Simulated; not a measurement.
# Charge state 0 of V_H (site 1) in BeH2 (Ibam), part 2 of 2

Wanted: the geometry of V_H (site 1) at charge 0 in BeH2 (Ibam), and the states that it brings. We take a cell of 72 host atoms with 1 H taken out.

Plane-wave PAW DFT, PBEsol; relaxation and single points of a defect supercell.

So far: The starting structure; Geometry, PBEsol.

**3. Single point on the relaxed structure**

Level of this step: plane-wave PAW DFT, PBEsol; single point of a neutral defect supercell on the structure relaxed with PBEsol.

Defect states can disperse in a cell of this size, so the energy is taken again at a 2×2×2 shifted mesh, on the relaxed structure. This run also reports how far each state near the gap is spread, and the spin density at the nuclei.

The sampling is now a 2×2×2 shifted mesh.

Contents of q0_M1.point/input.yaml:

```yaml
crystal:
  checkpoint: "../q0_M1.relax.run"
  host: checkpoint
basis:
  ecutwfc: 420
  xc_grid: 2
hamiltonian:
  xc: pbesol
kpoints:
  mp_grid: { grid: [2, 2, 2], shift: [0.5, 0.5, 0.5] }
magnetization:
  spin_polarized: true
  initial_magnetization: 1
  spin_locking: { lock_magnetization: hard }
scf:
  occupations: { method: fermi_dirac, width: 0.01 }
  max_iter: 100
output:
  forces: true
  eigenvalues: true
  charged_corrections:
    epsilon: [3.63, 3.74, 3.59]
    static_epsilon: [4.37, 5.16, 5.26]
    defect_position: [0.751455, 0.40254, 0.338096]
  eigenstates: { localisation: true }
  populations: true
  efg: {}
checkpoint:
  read: "../q0_M1.relax.run"
  write: "../q0_M1.point.run"
  compress: false
  write_wavefunctions: false
  write_every: 100000
```

Command:

```sh
dft run input.yaml --threads 4 --pin off --max-ram 7536MiB --backend cpu --events-out ev --progress --plain --runs-dir out
```

Numbers of over 12 decimals in the logs are rounded to 6 here.

Log:

```text
[...]
crystal.checkpoint: the structure is that of <dir>, a `relax` run, at its step 5: its result, under pbesol at a charge of 0 e; 71 atoms read, 0 with a starting moment; crystal.structure_sha256 for this input is
[...]
Crystal: 71 atoms, lattice volume = 527.207 Å³
Basis set: ecut = 420 eV, 10305 PW (Γ), exchange–correlation on 160×120×144 points (8 copies of the dense FFT grid, shifted against one another)
Bands: 119, of which v1, the nominal top of the filled ones, is band 48 counted from 1 (47 counted from 0)
Symmetry: 1 space group operations
[...]
k-points: 4 of 8 (time reversal used)
[...]
Starting moments: Σ|m| = 1 μB on 71 of 71 sites; this step starts from the density that it was given
[...]
iter 1 solved again at ethr=1.68e-6 eV; its pass at ethr=3.10e-3 eV (dr2=1.60e-3 eV) is discarded
[...]
SCF iter   6: F=-2904.739502 eV  HF=-2904.739502 eV  |F-HF|=2.96e-10  |Δ(HF+E_count)|=   1.22e-8  Δρ=1.46e-7 (↑1.46e-7 ↓1.39e-7)  dr2=6.11e-10  dr2_m=1.34e-11  M=1.000 μB ∫|m|=1.056 μB  ethr=1.01e-11  ⟨swp⟩=2.1  Hψ=1420  notcnv=0
SCF 1 converged in 6 iterations: F = -2904.739502 eV  dr2 = 6.11e-10
[...]
SCF converged after 6 iterations
Stability checked in part: among states of this total moment the steps that led to this state did not find it unstable. No probe was made; neither looks for a lower state of another moment (fixed_total_moment; see scf.lower_state_search)
Magnetization: 1.0000 μB (48.0000 up, 47.0000 down)
Absolute magnetization: 1.0563 μB (∫|ρ↑−ρ↓|, with the PAW one-centre terms)
[...]
Per-site moments (μB) at R_I (Å): [(0.00133514, 0.591391), (0.000289187, 0.591275), (0.000221881, 0.591112), [... 68 left out ...]
Free energy (F): -2904.739502 eV
[...]
Internal energy: -2904.739502 eV  (E = F + TS)
E sigma→0 (E₀):  -2904.739502 eV
Fermi energy:    1.987754 (↑ 2.849237, ↓ 0.756655) eV
[...]
--- Forces (eV/Å), atoms counted from 1 ---
  atom   1  Be    -0.00489638     0.01210064     0.00041166
  atom   2  Be    -0.00580756     0.02001923     0.01442833
  [... 1 atom left out ...]
  atom   4  Be     0.00425992     0.03243663     0.01692136
  [... 7 atoms left out ...]
  atom  12  Be    -0.00204293     0.01224405     0.02606205
  [... 19 atoms left out ...]
  atom  32  H      0.00916528     0.02025885    -0.02428952
  [... 6 atoms left out ...]
  atom  39  H      0.01998583    -0.00395407    -0.00922833
  [... 6 atoms left out ...]
  atom  46  H      0.00063181     0.03331414    -0.00296807
  [... 1 atom left out ...]
  atom  48  H     -0.00356856     0.04331627    -0.01196412
  [... 3 atoms left out ...]
  atom  52  H      0.00178377     0.00941069    -0.00646279
  [... 7 atoms left out ...]
  atom  60  H     -0.02030131     0.00142191     0.00626378
  [... 7 atoms left out ...]
  atom  68  H      0.00917551    -0.01381420    -0.01009442
  [... 1 atom left out ...]
  atom  70  H      0.00868226    -0.01229243    -0.00474516
  [... 1 atom left out ...]
  max |Σ_I F_I| component: 2.33e-6 eV/Å
--- PAW observables at the nuclei: V_zz in 10²¹ V/m², potentials from the cell's mean, atoms counted from 1 ---
  [... 6 lines on atoms farther from the defect left out ...]
  atom   4  Be V_zz =    +0.299936   η = 0.2505   by run symmetry: allowed
            electrostatic potential = -235.929099 V   contact ρ = 235.859870 e/Å³   contact ρ_s (e/Å³): all electrons +0.393399, valence +0.462531
  [... 14 lines on atoms farther from the defect left out ...]
  atom  12  Be V_zz =    +0.326352   η = 0.2731   by run symmetry: allowed
[...]
atom  32  H  V_zz =    +1.117661   η = 0.5682   by run symmetry: allowed
[...]
atom  39  H  V_zz =    +1.159054   η = 0.5790   by run symmetry: allowed
[...]
atom  46  H  V_zz =    +1.163747   η = 0.5042   by run symmetry: allowed
[...]
atom  48  H  V_zz =    +1.151354   η = 0.5223   by run symmetry: allowed
[...]
atom  52  H  V_zz =    +1.257743   η = 0.4602   by run symmetry: allowed
[...]
atom  60  H  V_zz =    +1.112988   η = 0.6146   by run symmetry: allowed
[...]
atom  68  H  V_zz =    +1.222520   η = 0.5094   by run symmetry: allowed
[...]
atom  70  H  V_zz =    +1.173569   η = 0.5123   by run symmetry: allowed
[...]
--- Band table (eV; the first three rows and the last of 8) ---
[...]
[... further k-points left out ...]
--- Löwdin populations: 71 sites ---
  site symbol       q [e]    m [muB]
     0     Be      0.5820     0.0035
     1     Be      0.5801     0.0004
  [... 1 atom left out ...]
     3     Be      0.7281     0.1997
  [... 7 atoms left out ...]
    11     Be      0.7198     0.2012
  [... 19 atoms left out ...]
    31      H      1.5724    -0.0033
  [... 6 atoms left out ...]
    38      H      1.5803     0.0133
  [... 6 atoms left out ...]
    45      H      1.5839     0.0001
  [... 1 atom left out ...]
    47      H      1.5863     0.0078
  [... 3 atoms left out ...]
    51      H      1.5887     0.0095
  [... 7 atoms left out ...]
    59      H      1.5859     0.0435
  [... 7 atoms left out ...]
    67      H      1.5864     0.0137
  [... 1 atom left out ...]
    69      H      1.5807     0.0005
  [... 1 atom left out ...]
  spilling = 0.066886 (of n_electrons = 95.000000)
```

Elapsed: 25 s, on 4 threads of Intel Xeon 6975P-C (Granite Rapids), shared host; peak memory 1.8 GiB; 93 s of CPU time.

Reading the cycles: dr2 is the Hartree energy of the density residual (eV), the measure of convergence; HF is the Harris–Foulkes estimate of the energy, which meets the free energy F at convergence.

Under PBEsol at a 2×2×2 shifted mesh the largest force component on this structure is 0.08 eV/Å.

States next to the filling edge at the first k-point, on the run's own zero (eigenstates.tsv). The participation number counts the atoms that a state is spread over, of 71; bands count from 0.

| spin | band | energy (eV) | occupation | participation | largest share on | share |
| --- | --- | --- | --- | --- | --- | --- |
| down | 41 | -1.703 | 1.00 | 39.0 | H42 | 0.06 |
| down | 42 | -1.642 | 1.00 | 47.5 | H46 | 0.05 |
| down | 43 | -1.584 | 1.00 | 37.5 | H36 | 0.06 |
| down | 44 | -1.561 | 1.00 | 39.0 | H71 | 0.06 |
| down | 45 | -1.379 | 1.00 | 50.3 | H48 | 0.04 |
| down | 46 | -1.223 | 1.00 | 56.9 | H42 | 0.03 |
| down | 47 | 2.713 | 0.00 | 8.5 | Be12 | 0.23 |
| down | 48 | 4.547 | 0.00 | 63.6 | H47 | 0.02 |
| down | 49 | 4.695 | 0.00 | 57.9 | Be13 | 0.03 |
| down | 50 | 4.821 | 0.00 | 65.3 | H49 | 0.03 |
| down | 51 | 4.865 | 0.00 | 63.9 | H33 | 0.03 |
| up | 42 | -1.657 | 1.00 | 48.1 | H46 | 0.05 |
| up | 43 | -1.598 | 1.00 | 38.6 | H34 | 0.06 |
| up | 44 | -1.575 | 1.00 | 39.0 | H71 | 0.06 |
| up | 45 | -1.394 | 1.00 | 50.5 | H45 | 0.04 |
| up | 46 | -1.241 | 1.00 | 56.5 | H42 | 0.03 |
| up | 47 | 1.226 | 1.00 | 6.3 | Be12 | 0.28 |
| up | 48 | 4.514 | 0.00 | 63.7 | H42 | 0.02 |
| up | 49 | 4.659 | 0.00 | 61.9 | Be20 | 0.02 |
| up | 50 | 4.786 | 0.00 | 67.7 | H49 | 0.02 |
| up | 51 | 4.835 | 0.00 | 68.3 | H33 | 0.02 |
| up | 52 | 4.889 | 0.00 | 61.9 | Be12 | 0.04 |

Under PBEsol at the first k-point of a 2×2×2 shifted mesh, the highest filled state is spin up, spread over 6 of 71 atoms, and the lowest empty one, 1.49 eV above it, is spin down, spread over 9 of 71 atoms.

Löwdin populations of the atoms near the centre, and their excess over far atoms of the same element, which can also hold differences between inequivalent host sites (the log counts sites from 0):

| atom | distance from the centre (Å) | electrons | excess |
| --- | --- | --- | --- |
| Be12 | 1.43 | 0.720 | 0.142 |
| Be4 | 1.49 | 0.728 | 0.150 |
| H32 | 2.09 | 1.572 | -0.012 |
| H52 | 2.16 | 1.589 | 0.004 |
| H39 | 2.34 | 1.580 | -0.005 |
| H68 | 2.37 | 1.586 | 0.002 |
| H48 | 2.38 | 1.586 | 0.001 |
| H46 | 2.45 | 1.584 | -0.001 |

The largest moments in the atoms' spheres: Be4 0.04, Be12 0.04, H60 0.01, H43 0.00, H55 0.00, Be17 0.00 μB.

Contact couplings A = (2/3) μ0 ge μB gN μN ρs / (2S h), for each element's most abundant magnetic isotope:

| atom | isotope | distance from the centre (Å) | contact spin density (e/Å³) | A (MHz) |
| --- | --- | --- | --- | --- |
| Be12 | 9Be | 1.43 | 0.424 | -39.5 |
| Be4 | 9Be | 1.49 | 0.393 | -36.6 |
| H60 | 1H | 2.59 | 0.0449 | 29.7 |
| H43 | 1H | 4.28 | 0.0231 | 15.3 |
| H32 | 1H | 2.09 | -0.0225 | -14.9 |
| H35 | 1H | 3.36 | 0.0148 | 9.8 |
| H55 | 1H | 2.62 | 0.0144 | 9.5 |
| H49 | 1H | 4.00 | 0.00946 | 6.3 |
| H64 | 1H | 4.19 | 0.00933 | 6.2 |
| H66 | 1H | 4.24 | 0.00925 | 6.1 |

From the caveats of place-levels on the PBEsol run of this state at a 2×2×2 shifted mesh, each cut to its opening words:

- charge 0 (1 μB): its displacements don't fall off away from the defect: farther atoms stand 0.017 Å off the host's places

**4. Results**

```json
{
 "charge": "0",
 "total moment": "1.00 μB, locked in the input",
 "energy gained in the first finished relaxation of this state as set up": "0.86 eV, from the randomly displaced start",
 "largest displacement from the ideal sites": "0.23 Å",
 "atoms nearest to the centre": "Be 1.43, Be 1.49, H 2.09, H 2.16, H 2.34, H 2.37, H 2.38 Å",
 "highest filled state at the first k-point": "spin up, spread over 6 of 71 atoms",
 "lowest empty state at the first k-point": "1.49 eV above it, spin down, spread over 9 of 71 atoms",
 "largest contact hyperfine coupling": "-39 MHz (9Be, Be12)"
}
```

In words: At charge 0 the cell relaxes by 0.86 eV from its start (a figure that depends in part on that start) in its first finished relaxation; after the last one (PBEsol) atoms stand up to 0.23 Å from the ideal sites; at the first k-point the highest filled state is spread over 6 of 71 atoms and the lowest empty one lies 1.49 eV above it. place-levels (PBEsol) holds charge 0 at 1 μB, and puts (+1/0) at 3.22 eV and (0/−1) at 3.62 eV above the valence top, with a gap of 4.83 eV. The energy fell by 0.858 eV from the randomly displaced start; against the sites as typed, H52 ends farthest off, by 0.23 Å, once the mean shift is taken out. What this leaves open: the images are only 8.0 Å apart; PBEsol makes the gap too small and tends to spread out bound carriers.

[Logs are printed without paths, hosts, clocks, repeated set-up lines and the standing remarks that a program may print on its own settings, such as how far it seeks lower states.]

[Hosts, paths, dates, database ids (printed as entryN), source tags and the programs' standing remarks are cut or masked in the printed files.]

[A defect's name tells the site on which it was built; relaxed atoms can leave that site.]

[For some hosts the program warned that the k-mesh of the response run may be too coarse for force constants and the static dielectric constant; such warnings are not shown here.]
